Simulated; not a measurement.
# Charge state −1 of P_C in Rb2PtC2 (P-3m1)

One charge state (−1) of a substitutional impurity in Rb2PtC2 (P-3m1), run in a cell of 40 host atoms with 1 C taken out and 1 P put in.

Method: plane-wave PAW DFT, PBEsol; relaxation and single points of a defect supercell at fixed charge in a uniform background.

## (1) The structure

The cell holds 40 atoms: 16 Rb, 8 Pt, 15 C and 1 P. Cell: a = 10.682 Å, b = 10.682 Å, c = 10.394 Å, α = 90.0°, β = 90.0°, γ = 120.0°. It derives from Rb2PtC2 (space group P-3m1). Nearest the centre at fractional (0.500, 0.500, 0.689): P40 at 0.00 Å, C39 at 1.27 Å, Pt38 at 1.96 Å, Rb26 at 3.13 Å, Rb36 at 3.13 Å, Rb6 at 3.13 Å, Pt33 at 3.24 Å, Rb17 at 3.57 Å. The cell carries charge −1.

Structure file:

```xyz
40
Lattice="10.6823 0.0000 0.0000 -5.3412 9.2512 0.0000 0.0000 0.0000 10.3936" Properties=species:S:1:pos:R:3 pbc="T T T"
Rb    0.0000    3.0837    1.4291
Rb    2.6706    1.5419    3.7677
Pt    0.0000    0.0000    0.0000
C     0.0000    0.0000    3.2353
C     0.0000    0.0000    1.9615
Rb    0.0000    3.0837    6.6259
Rb    2.6706    1.5419    8.9645
Pt    0.0000    0.0000    5.1968
C     0.0000    0.0000    8.4321
C     0.0000    0.0000    7.1583
Rb   -2.6706    7.7093    1.4291
Rb    0.0000    6.1674    3.7677
Pt   -2.6706    4.6256    0.0000
C    -2.6706    4.6256    3.2353
C    -2.6706    4.6256    1.9615
Rb   -2.6706    7.7093    6.6259
Rb    0.0000    6.1674    8.9645
Pt   -2.6706    4.6256    5.1968
C    -2.6706    4.6256    8.4321
C    -2.6706    4.6256    7.1583
Rb    5.3412    3.0837    1.4291
Rb    8.0117    1.5419    3.7677
Pt    5.3412    0.0000    0.0000
C     5.3412    0.0000    3.2353
C     5.3412    0.0000    1.9615
Rb    5.3412    3.0837    6.6259
Rb    8.0117    1.5419    8.9645
Pt    5.3412    0.0000    5.1968
C     5.3412    0.0000    8.4321
C     5.3412    0.0000    7.1583
Rb    2.6706    7.7093    1.4291
Rb    5.3412    6.1674    3.7677
Pt    2.6706    4.6256    0.0000
C     2.6706    4.6256    3.2353
C     2.6706    4.6256    1.9615
Rb    2.6706    7.7093    6.6259
Rb    5.3412    6.1674    8.9645
Pt    2.6706    4.6256    5.1968
C     2.6706    4.6256    8.4321
P     2.6706    4.6256    7.1583
```

Known beforehand: the electronic dielectric constant, (3.53, 3.53, 15.04), and the static one, (6.22, 6.22, 25.74), computed on the host (DFPT, PBEsol).

The cell's shortest repeat is 10.4 Å.

## (2) Relaxation, PBEsol

The atoms start from small random displacements, which break the site symmetry. Forces are taken at one point at (¼, ¼, ¼). The cell holds 1 electron more than the neutral one, with a uniform background that keeps it neutral on the whole.

Input file qm1.relax/input.yaml:

```yaml
crystal:
  lattice:
    - [5.34116339, 3.0e-08, 0.0]
    - [-2.67058172, 4.62558317, 0.0]
    - [0.0, 0.0, 5.19680481]
  atoms:
    - { symbol: Rb, position: [0.33333333, 0.66666667, 0.27499644] }
    - { symbol: Rb, position: [0.66666667, 0.33333333, 0.72500356] }
    - { symbol: Pt, position: [0.0, 0.0, 0.0] }
    - { symbol: C, position: [0.0, 0.0, 0.62256141] }
    - { symbol: C, position: [0.0, 0.0, 0.37743859] }
  supercell: [2, 2, 2]
  defects: [{ substitution: { at: 39, symbol: P } }]
total_charge: -1
basis:
  ecutwfc: 420
  xc_grid: 2
hamiltonian:
  xc: pbesol
kpoints:
  mp_grid: { grid: [1, 1, 1], shift: [0.25, 0.25, 0.25] }
scf:
  occupations: { method: fixed }
  max_iter: 100
output:
  forces: true
  charged_corrections: { epsilon: [3.53, 3.53, 15.04], static_epsilon: [6.22, 6.22, 25.74] }
relax:
  f_tol: 0.02
  max_steps: 80
  random_displacement: { seed: 1795 }
checkpoint:
  write: "../qm1.relax.run"
  compress: false
  write_wavefunctions: true
  write_every: 100000
```

Launch:

```sh
$ dft run input.yaml --threads 2 --pin off --max-ram 3768MiB --backend cpu --events-out ev --progress --plain --runs-dir out
```

Numbers of over 12 decimals in the logs are rounded to 6 here.

The log of the run:

```text
[... repeated set-up lines and file paths are left out, and long positions are rounded to six places ...]
Engine: dft, aarch64-unknown-linux-gnu
Pseudopotentials: kind: paw
Pseudopotential: Rb, paw, valence charge 9, recommended cutoff 420 eV (normal), Rb.paw
Pseudopotential: Pt, paw, valence charge 18, recommended cutoff 420 eV (normal), Pt.paw
Pseudopotential: C, paw, valence charge 4, recommended cutoff 420 eV (normal), C.paw
Pseudopotential: P, paw, valence charge 5, recommended cutoff 420 eV (normal), P.paw
Functional definition: PBEsol
  exchange = pbesol_x
  correlation = pbesol_c
Crystal: 40 atoms, lattice volume = 1027.138 Å³
Basis set: ecut = 420 eV, 20021 PW (Γ), exchange–correlation on 144×144×144 points (8 copies of the dense FFT grid, shifted against one another)
Bands: 217, of which v1, the nominal top of the filled ones, is band 177 counted from 1 (176 counted from 0)
Symmetry: 1 space group operations
k-points: 1
Non-local potential: Rb, projectors of the file, l = 0: 3, l = 1: 2, l = 2: 2
Non-local potential: Pt, projectors of the file, l = 0: 3, l = 1: 2, l = 2: 2, l = 3: 1
Non-local potential: C, projectors of the file, l = 0: 2, l = 1: 2, l = 2: 1
Non-local potential: P, projectors of the file, l = 0: 2, l = 1: 2, l = 2: 2
PAW form: soft (Blöchl's): semilocal exchange-correlation on the pseudo side does not see the compensation charge
PAW frozen core: Rb, regenerated for the run's functional, and the local potential with it (the file was generated under x = pbe(κ = 0.804, μ = 0.219515), c = pbe(β = 0.066725))
PAW frozen core: Pt, regenerated for the run's functional, and the local potential with it (the file was generated under x = pbe(κ = 0.804, μ = 0.219515), c = pbe(β = 0.066725))
PAW frozen core: C, regenerated for the run's functional, and the local potential with it (the file was generated under x = pbe(κ = 0.804, μ = 0.219515), c = pbe(β = 0.066725))
PAW frozen core: P, regenerated for the run's functional, and the local potential with it (the file was generated under x = pbe(κ = 0.804, μ = 0.219515), c = pbe(β = 0.066725))
PAW one-centre angular grid: Rb, 110 points (default); XC on 64 Gauss nodes
PAW one-centre angular grid: Pt, 590 points (default); XC on 64 Gauss nodes
PAW one-centre angular grid: C, 110 points (default); XC on 64 Gauss nodes
PAW one-centre angular grid: P, 110 points (default); XC on 64 Gauss nodes
Initial density: superposition of atomic densities (neutral atoms scaled as one to the charged cell's electrons: chi_scale 0, normalization atom), corrected by the library's trained network
Initial wavefunctions: pseudopotential atomic-orbital guess
Functional: x = pbesol(κ = 0.804, μ = 0.123457), c = pbesol(β = 0.046)
SCF iter   1: F=—  HF=-154970.716190 eV  |F-HF|=—  |Δ(HF+E_count)|=         —  Δρ=1.43e-2  dr2=4.17e0  ethr=1.77e-3  ⟨swp⟩=5.0  Hψ=760  notcnv=0  defer=37
preconditioner: auto → Resta (q_TF=auto, 2.284 Å⁻¹)  ε∞=4.3  [insulator: Δε(μ)=0.043 eV  Ē_g=10.263 eV  n_scr=210 (ndim 8)  ℏωp=18.6 eV  f_vac=0.114  ε∞_Penn≈4.3]
SCF iter   2: F=—  HF=-154969.960409 eV  |F-HF|=—  |Δ(HF+E_count)|=   7.56e-1  Δρ=7.07e-3  dr2=7.47e-1  ethr=1.18e-3  ⟨swp⟩=2.0  Hψ=311  notcnv=0  defer=37
SCF iter   3: F=—  HF=-154969.884582 eV  |F-HF|=—  |Δ(HF+E_count)|=   7.58e-2  Δρ=3.57e-3  dr2=2.99e-1  ethr=2.11e-4  ⟨swp⟩=3.0  Hψ=261  notcnv=0  defer=38
SCF iter   4: F=—  HF=-154969.862717 eV  |F-HF|=—  |Δ(HF+E_count)|=   2.19e-2  Δρ=3.24e-3  dr2=1.75e-1  ethr=8.45e-5  ⟨swp⟩=3.0  Hψ=224  notcnv=0  defer=38
SCF iter   5: F=—  HF=-154969.855162 eV  |F-HF|=—  |Δ(HF+E_count)|=   7.56e-3  Δρ=1.16e-3  dr2=2.59e-2  ethr=4.95e-5  ⟨swp⟩=2.0  Hψ=243  notcnv=0  defer=38
SCF iter   6: F=—  HF=-154969.862297 eV  |F-HF|=—  |Δ(HF+E_count)|=   7.13e-3  Δρ=3.12e-3  dr2=2.03e-1  ethr=7.33e-6  ⟨swp⟩=3.0  Hψ=263  notcnv=0  defer=38  recentre
SCF iter   7: F=—  HF=-154969.855350 eV  |F-HF|=—  |Δ(HF+E_count)|=   6.95e-3  Δρ=7.28e-4  dr2=9.96e-3  ethr=7.33e-6  ⟨swp⟩=3.0  Hψ=223  notcnv=0  defer=38
SCF iter   8: F=—  HF=-154969.857736 eV  |F-HF|=—  |Δ(HF+E_count)|=   2.39e-3  Δρ=7.60e-4  dr2=1.17e-2  ethr=2.81e-6  ⟨swp⟩=2.0  Hψ=261  notcnv=0  defer=35
SCF iter   9: F=—  HF=-154969.857610 eV  |F-HF|=—  |Δ(HF+E_count)|=   1.26e-4  Δρ=2.96e-4  dr2=1.76e-3  ethr=2.81e-6  ⟨swp⟩=2.0  Hψ=227  notcnv=0  defer=38
SCF iter  10: F=—  HF=-154969.857652 eV  |F-HF|=—  |Δ(HF+E_count)|=   4.26e-5  Δρ=2.04e-4  dr2=8.18e-4  ethr=4.97e-7  ⟨swp⟩=2.0  Hψ=250  notcnv=0  defer=38
SCF iter  11: F=—  HF=-154969.857673 eV  |F-HF|=—  |Δ(HF+E_count)|=   2.11e-5  Δρ=1.37e-4  dr2=3.94e-4  ethr=2.31e-7  ⟨swp⟩=2.0  Hψ=193  notcnv=0  defer=38
SCF iter  12: F=—  HF=-154969.857668 eV  |F-HF|=—  |Δ(HF+E_count)|=   5.51e-6  Δρ=6.11e-5  dr2=7.42e-5  ethr=1.11e-7  ⟨swp⟩=2.0  Hψ=195  notcnv=0  defer=38
SCF iter  13: F=-154969.857663 eV  HF=-154969.857665 eV  |F-HF|=1.69e-6  |Δ(HF+E_count)|=   2.67e-6  Δρ=1.11e-5  dr2=2.87e-6  ethr=2.82e-9  ⟨swp⟩=4.0  Hψ=721  notcnv=0
SCF 1 converged in 13 iterations: F = -154969.857663 eV  dr2 = 2.87e-6
  greatest PAW one-centre occupation: 1.000 electrons in one spin orbital (limit 2), on the Pt atom at site 37 (counted from 0), in its partial waves of l = 0
relax step   1: F+E_penalty+E_count = -154969.85766349 eV  Δ(F+E_penalty+E_count) = +0.000e0 eV  max|allowed force component| = 1.746e1 eV/Å  Δτ_max = 0.0000 Å  (13 SCF iters, dr2 threshold 1.00e-5 eV, accepted)
[... the SCF cycles and remarks between the steps are left out from here to the last step ...]
relax step   2: F+E_penalty+E_count = -154973.72524776 eV  Δ(F+E_penalty+E_count) = -3.868e0 eV  max|allowed force component| = 7.167e0 eV/Å  Δτ_max = 0.1699 Å  (10 SCF iters, dr2 threshold 1.00e-4 eV, accepted)
relax step   3: F+E_penalty+E_count = -154974.32022475 eV  Δ(F+E_penalty+E_count) = -5.950e-1 eV  max|allowed force component| = 2.497e0 eV/Å  Δτ_max = 0.2000 Å  (7 SCF iters, dr2 threshold 1.00e-4 eV, accepted)
relax step   4: F+E_penalty+E_count = -154974.60906241 eV  Δ(F+E_penalty+E_count) = -2.888e-1 eV  max|allowed force component| = 1.338e0 eV/Å  Δτ_max = 0.2000 Å  (7 SCF iters, dr2 threshold 1.00e-4 eV, accepted)
relax step   5: F+E_penalty+E_count = -154974.81102918 eV  Δ(F+E_penalty+E_count) = -2.020e-1 eV  max|allowed force component| = 9.073e-1 eV/Å  Δτ_max = 0.1946 Å  (7 SCF iters, dr2 threshold 1.00e-4 eV, accepted)
relax step   6: F+E_penalty+E_count = -154974.90389553 eV  Δ(F+E_penalty+E_count) = -9.287e-2 eV  max|allowed force component| = 9.429e-1 eV/Å  Δτ_max = 0.0981 Å  (6 SCF iters, dr2 threshold 1.00e-4 eV, accepted)
[...]
SCF iter   5: F=—  HF=-154975.021201 eV  |F-HF|=—  |Δ(HF+E_count)|=   2.94e-7  Δρ=5.51e-6  dr2=6.03e-7  ethr=9.48e-10  ⟨swp⟩=3.0  Hψ=277  notcnv=0  defer=38
SCF iter   6: F=—  HF=-154975.021201 eV  |F-HF|=—  |Δ(HF+E_count)|=   1.96e-8  Δρ=2.34e-6  dr2=1.06e-7  ethr=1.70e-10  ⟨swp⟩=3.0  Hψ=314  notcnv=0  defer=38
SCF iter   7: F=-154975.021201 eV  HF=-154975.021201 eV  |F-HF|=2.57e-8  |Δ(HF+E_count)|=   2.97e-8  Δρ=1.43e-6  dr2=4.68e-8  ethr=2.82e-11  ⟨swp⟩=5.0  Hψ=688  notcnv=0
SCF 14 converged in 7 iterations: F = -154975.021201 eV  dr2 = 4.68e-8
relax step  14: F+E_penalty+E_count = -154975.02120111 eV  Δ(F+E_penalty+E_count) = -1.593e-4 eV  max|allowed force component| = 1.385e-2 eV/Å  Δτ_max = 0.0046 Å  (7 SCF iters, accepted)
NSCF: frozen V_eff on 1 k-points
the band table was solved once a step of the walk had ended and its energy, with any forces and stress, was formed, with the checks that follow a solve (1018 applications of the Hamiltonian). They found nothing against the state; [...]
SCF converged after 7 iterations
Free energy (F): -154975.021201 eV
Harris-Foulkes:  -154975.021201 eV  (|F-HF|=2.57e-8)
Internal energy: -154975.021201 eV  (E = F + TS)
E sigma→0 (E₀):  -154975.021201 eV
Fermi energy:    7.540677 eV
--- Per-component energies (eV) ---
  E_band       = -4362.327969
  E_kinetic    = 9602.607417
  E_local      = -36556.708487  (includes V_loc(G=0)·N_el)
  E_nonlocal   = 4869.642929
  E_hartree    = 13166.471053
  E_xc         = -4931.389716
  E_vxc        = -5554.287675  (∫ρ·V_xc dr)
  E_paw        = -117624.395122  (= ΣΔE_a)
  E_vpaw       = -3056.526462  (= ΣTr[D̂ρ^β])
  E_aug_tail   = 0.001687  (compensation charges beyond the density's cutoff)
  E_ewald      = -23505.888149
  E_core_change = 4.637185  (= ΣΔE_core)
  E_smearing   = -0.000000  (= −TS)
  E_closure    = -0.000000  (closes the sum)
  E_deformation_potential = -12.924674  (in the stress; not in F)
  Σ components = -154975.021201   (vs F -154975.021201, Δ=0.00e0)
--- Forces (eV/Å), atoms counted from 1 ---
  atom   1  Rb     0.00018875     0.00002952     0.00060102
  atom   2  Rb    -0.00050008     0.00015846    -0.00111394
  atom   3  Pt    -0.00177286     0.00016339    -0.00084011
  atom   4  C     -0.00130421    -0.00043349    -0.00097505
  atom   5  C      0.00143934    -0.00038666     0.00222337
  atom   6  Rb     0.00165231     0.00154584    -0.00190338
  atom   7  Rb    -0.00036395    -0.00045681    -0.00047353
  atom   8  Pt     0.00131709    -0.00070964     0.00012045
  atom   9  C      0.00157738    -0.00169400     0.00090545
  atom  10  C     -0.00076198     0.00133346     0.00090050
  atom  11  Rb    -0.00088529    -0.00068720    -0.00019965
  atom  12  Rb     0.00126566     0.00017199    -0.00188202
  atom  13  Pt     0.00017762    -0.00156889    -0.00008598
  atom  14  C     -0.00055598     0.00076453     0.00249172
  atom  15  C      0.00114943    -0.00020254    -0.00265537
  atom  16  Rb    -0.00026504    -0.00024483    -0.00010524
  atom  17  Rb    -0.00042790    -0.00018902    -0.00042539
  atom  18  Pt    -0.00126798     0.00064797    -0.00203238
  atom  19  C     -0.00228055    -0.00018956     0.00118846
  atom  20  C      0.00109239     0.00033426     0.00020230
  atom  21  Rb    -0.00106202     0.00085858    -0.00031067
  atom  22  Rb     0.00048652    -0.00028787     0.00111049
  atom  23  Pt     0.00256167    -0.00010724    -0.00074407
  atom  24  C      0.00107927    -0.00217396    -0.00254955
  atom  25  C     -0.00192571     0.00085260     0.00141396
  atom  26  Rb     0.00012814    -0.00024535     0.00170001
  atom  27  Rb     0.00066387     0.00084900    -0.00065755
  atom  28  Pt    -0.00120492     0.00067913     0.00070921
  atom  29  C     -0.00228720     0.00310778    -0.00080147
  atom  30  C      0.00217423    -0.00237925     0.00096426
  atom  31  Rb    -0.00008331     0.00113843    -0.00079822
  atom  32  Rb    -0.00018520     0.00088470     0.00035160
  atom  33  Pt     0.00166325    -0.00191767    -0.00657509
  atom  34  C     -0.00247277    -0.00547264    -0.00023900
  atom  35  C      0.00068480     0.00343650    -0.00334096
  atom  36  Rb    -0.00083350     0.00128896     0.00071199
  atom  37  Rb     0.00143215    -0.00014873    -0.00001236
  atom  38  Pt    -0.00181657    -0.00038288     0.00921884
  atom  39  C      0.00163973     0.00316296     0.01384833
  atom  40  P     -0.00012655    -0.00151854    -0.00996127
  max |Σ_I F_I| component: 2.03e-5 eV/Å
--- Charged-cell corrections in eV (Makov–Payne, q = -1.000 e, ε = [6.220, 6.220, 25.740]) ---
  F (periodic)     = -154975.021201  (uncorrected; the corrections below are reported, never added to it)
  E_corr1          = +0.171826  (monopole, q²α_M/2ε̄L, of the cell on which ε is isotropic)
  F Makov-Payne    = -154974.849375  (F + E_corr1; no measured alignment; for a localised charge, not one spread in a band: unchecked)
  no potential alignment in this run, which stands beside a crystal: run the host's input off dft write-host-input, and read the two finished runs by dft place-levels (neither reads a slab, a wire or a sheet, whose cell leaves a vacuum)
--- Band table (eV) ---
  k-point 0: bands = ["-91.1061", "-91.0883", "-91.0512", "-91.0451", [... 209 left out ...] "11.4328", "11.4628", "11.5258", "11.5515"]
--- Relaxed structure (14 steps of the walk, 13 accepted, 0 SCFs on fresh bases) ---
  F+E_penalty+E_count = -154975.02120111 eV   max|allowed force component| = 1.385e-2 eV/Å
  atoms:
    - { symbol: Rb, position: [0.194360, 0.347795, 0.139313] }
    - { symbol: Rb, position: [0.323386, 0.138024, 0.358186] }
    - { symbol: Pt, position: [0.009044, 0.011275, -0.002502] }
    - { symbol: C, position: [-0.005380, -0.007390, 0.308408] }
    - { symbol: C, position: [0.003042, 0.004441, 0.185920] }
    - { symbol: Rb, position: [0.121518, 0.310144, 0.621130] }
    - { symbol: Rb, position: [0.342935, 0.189152, 0.854121] }
    - { symbol: Pt, position: [-0.006468, -0.013340, 0.497038] }
    - { symbol: C, position: [0.007570, 0.006750, 0.808458] }
    - { symbol: C, position: [0.001761, -0.005690, 0.686036] }
    - { symbol: Rb, position: [0.163276, 0.828230, 0.141795] }
    - { symbol: Rb, position: [0.337375, 0.661379, 0.386007] }
    - { symbol: Pt, position: [0.006615, 0.497885, 0.002971] }
    - { symbol: C, position: [-0.000115, 0.502622, 0.314072] }
    - { symbol: C, position: [0.005292, 0.498579, 0.191478] }
    - { symbol: Rb, position: [0.175906, 0.835145, 0.645290] }
    - { symbol: Rb, position: [0.338145, 0.671185, 0.872981] }
    - { symbol: Pt, position: [-0.006790, 0.504543, 0.502438] }
    - { symbol: C, position: [0.002291, 0.499738, 0.813931] }
    - { symbol: C, position: [-0.004830, 0.503016, 0.691447] }
    - { symbol: Rb, position: [0.669873, 0.332852, 0.145804] }
    - { symbol: Rb, position: [0.834856, 0.169031, 0.354979] }
    - { symbol: Pt, position: [0.498310, 0.004269, 0.008753] }
    - { symbol: C, position: [0.505119, -0.005129, 0.320091] }
    - { symbol: C, position: [0.500449, -0.002692, 0.197295] }
    - { symbol: Rb, position: [0.658358, 0.341441, 0.648529] }
    - { symbol: Rb, position: [0.831842, 0.171965, 0.875377] }
    - { symbol: Pt, position: [0.507973, 0.000882, 0.508785] }
    - { symbol: C, position: [0.500645, 0.008417, 0.820130] }
    - { symbol: C, position: [0.505292, 0.007764, 0.697322] }
    - { symbol: Rb, position: [0.671305, 0.838443, 0.143147] }
    - { symbol: Rb, position: [0.815116, 0.654306, 0.365056] }
    - { symbol: Pt, position: [0.543876, 0.530754, -0.009684] }
    - { symbol: C, position: [0.491650, 0.471562, 0.290622] }
    - { symbol: C, position: [0.524985, 0.507076, 0.172982] }
    - { symbol: Rb, position: [0.676787, 0.850336, 0.663548] }
    - { symbol: Rb, position: [0.857139, 0.678666, 0.859738] }
    - { symbol: Pt, position: [0.469894, 0.453580, 0.474292] }
    - { symbol: C, position: [0.530206, 0.518036, 0.809643] }
    - { symbol: P, position: [0.446748, 0.513989, 0.671513] }
```

Elapsed: 4.9 min, on 2 threads of Arm Neoverse V1, shared host; peak memory 1.5 GiB.

Relaxation path:

| step | energy less that of the first step (eV) | largest force component (eV/Å) |
| --- | --- | --- |
| 1 | 0.0000 | 17.4615 |
| 2 | -3.8676 | 7.1674 |
| 3 | -4.4626 | 2.4975 |
| 4 | -4.7514 | 1.3376 |
| 5 | -4.9534 | 0.9073 |
| 6 | -5.0462 | 0.9429 |
| 7 | -5.1137 | 0.6038 |
| 8 | -5.1331 | 0.4103 |
| 9 | -5.1178 | 0.3337 |
| 10 | -5.1573 | 0.1763 |
| 11 | -5.1585 | 0.1289 |
| 12 | -5.1630 | 0.0592 |
| 13 | -5.1634 | 0.0270 |
| 14 | -5.1635 | 0.0138 |

Relaxation step 9 was tried and not accepted.

The atoms that moved most (Å, from the sites as typed, ahead of the random displacement, the mean shift of all atoms taken out):

| atom | dx | dy | dz | length |
| --- | --- | --- | --- | --- |
| P40 | -0.653 | 0.123 | -0.188 | 0.690 |
| Pt38 | -0.083 | -0.436 | -0.277 | 0.523 |
| Rb6 | -0.368 | -0.221 | -0.180 | 0.465 |
| Pt33 | 0.295 | 0.278 | -0.110 | 0.420 |
| C34 | 0.053 | -0.270 | -0.224 | 0.355 |
| Rb36 | 0.008 | 0.151 | 0.261 | 0.302 |
| C35 | 0.220 | 0.059 | -0.173 | 0.286 |
| Rb2 | 0.037 | -0.272 | -0.054 | 0.280 |

Final coordinates:

```xyz
40
Lattice="10.6823 0.0000 0.0000 -5.3412 9.2512 0.0000 0.0000 0.0000 10.3936" Properties=species:S:1:pos:R:3 pbc="T T T"
Rb    0.2186    3.2175    1.4480
Rb    2.7173    1.2769    3.7228
Pt    0.0364    0.1043   -0.0260
C    -0.0180   -0.0684    3.2055
C     0.0088    0.0411    1.9324
Rb   -0.3584    2.8692    6.4558
Rb    2.6531    1.7499    8.8774
Pt    0.0022   -0.1234    5.1660
C     0.0448    0.0624    8.4028
C     0.0492   -0.0526    7.1304
Rb   -2.6795    7.6621    1.4738
Rb    0.0714    6.1185    4.0120
Pt   -2.5886    4.6060    0.0309
C    -2.6858    4.6498    3.2643
C    -2.6065    4.6124    1.9901
Rb   -2.5816    7.7261    6.7069
Rb    0.0273    6.2092    9.0734
Pt   -2.7674    4.6676    5.2221
C    -2.6447    4.6232    8.4597
C    -2.7383    4.6535    7.1866
Rb    5.3780    3.0793    1.5154
Rb    8.0154    1.5637    3.6895
Pt    5.3003    0.0395    0.0910
C     5.4232   -0.0475    3.3269
C     5.3603   -0.0249    2.0506
Rb    5.2091    3.1587    6.7406
Rb    7.9675    1.5909    9.0983
Pt    5.4216    0.0082    5.2881
C     5.3031    0.0779    8.5241
C     5.3562    0.0718    7.2477
Rb    2.6928    7.7566    1.4878
Rb    5.2126    6.0531    3.7942
Pt    2.9750    4.9101   -0.1006
C     2.7333    4.3625    3.0206
C     2.8997    4.6910    1.7979
Rb    2.6879    7.8666    6.8967
Rb    5.5314    6.2785    8.9358
Pt    2.5969    4.1961    4.9296
C     2.8969    4.7924    8.4151
P     2.0270    4.7550    6.9794
```

The largest force component ends at 0.0138 eV/Å, within the tolerance of 0.02 eV/Å. The energy fell by 5.16 eV, counted from the randomly displaced start.

Neighbours of P40 at the end:

| atom | distance (Å) |
| --- | --- |
| C39 | 1.679 |
| Pt38 | 2.200 |
| Rb6 | 3.086 |
| Rb36 | 3.182 |
| Rb17 | 3.240 |
| Pt33 | 3.450 |
| Rb26 | 3.568 |
| Rb7 | 3.609 |

[end of part 1 of 2]

[Logs are printed without paths, hosts, clocks, repeated set-up lines and the standing remarks that a program may print on its own settings, such as how far it seeks lower states.]

[Hosts, paths, dates, database ids (printed as entryN), source tags and the programs' standing remarks are cut or masked in the printed files.]

[A defect's name tells the site on which it was built; relaxed atoms can leave that site.]

[For some hosts the program warned that the k-mesh of the response run may be too coarse for force constants and the static dielectric constant; such warnings are not shown here.]
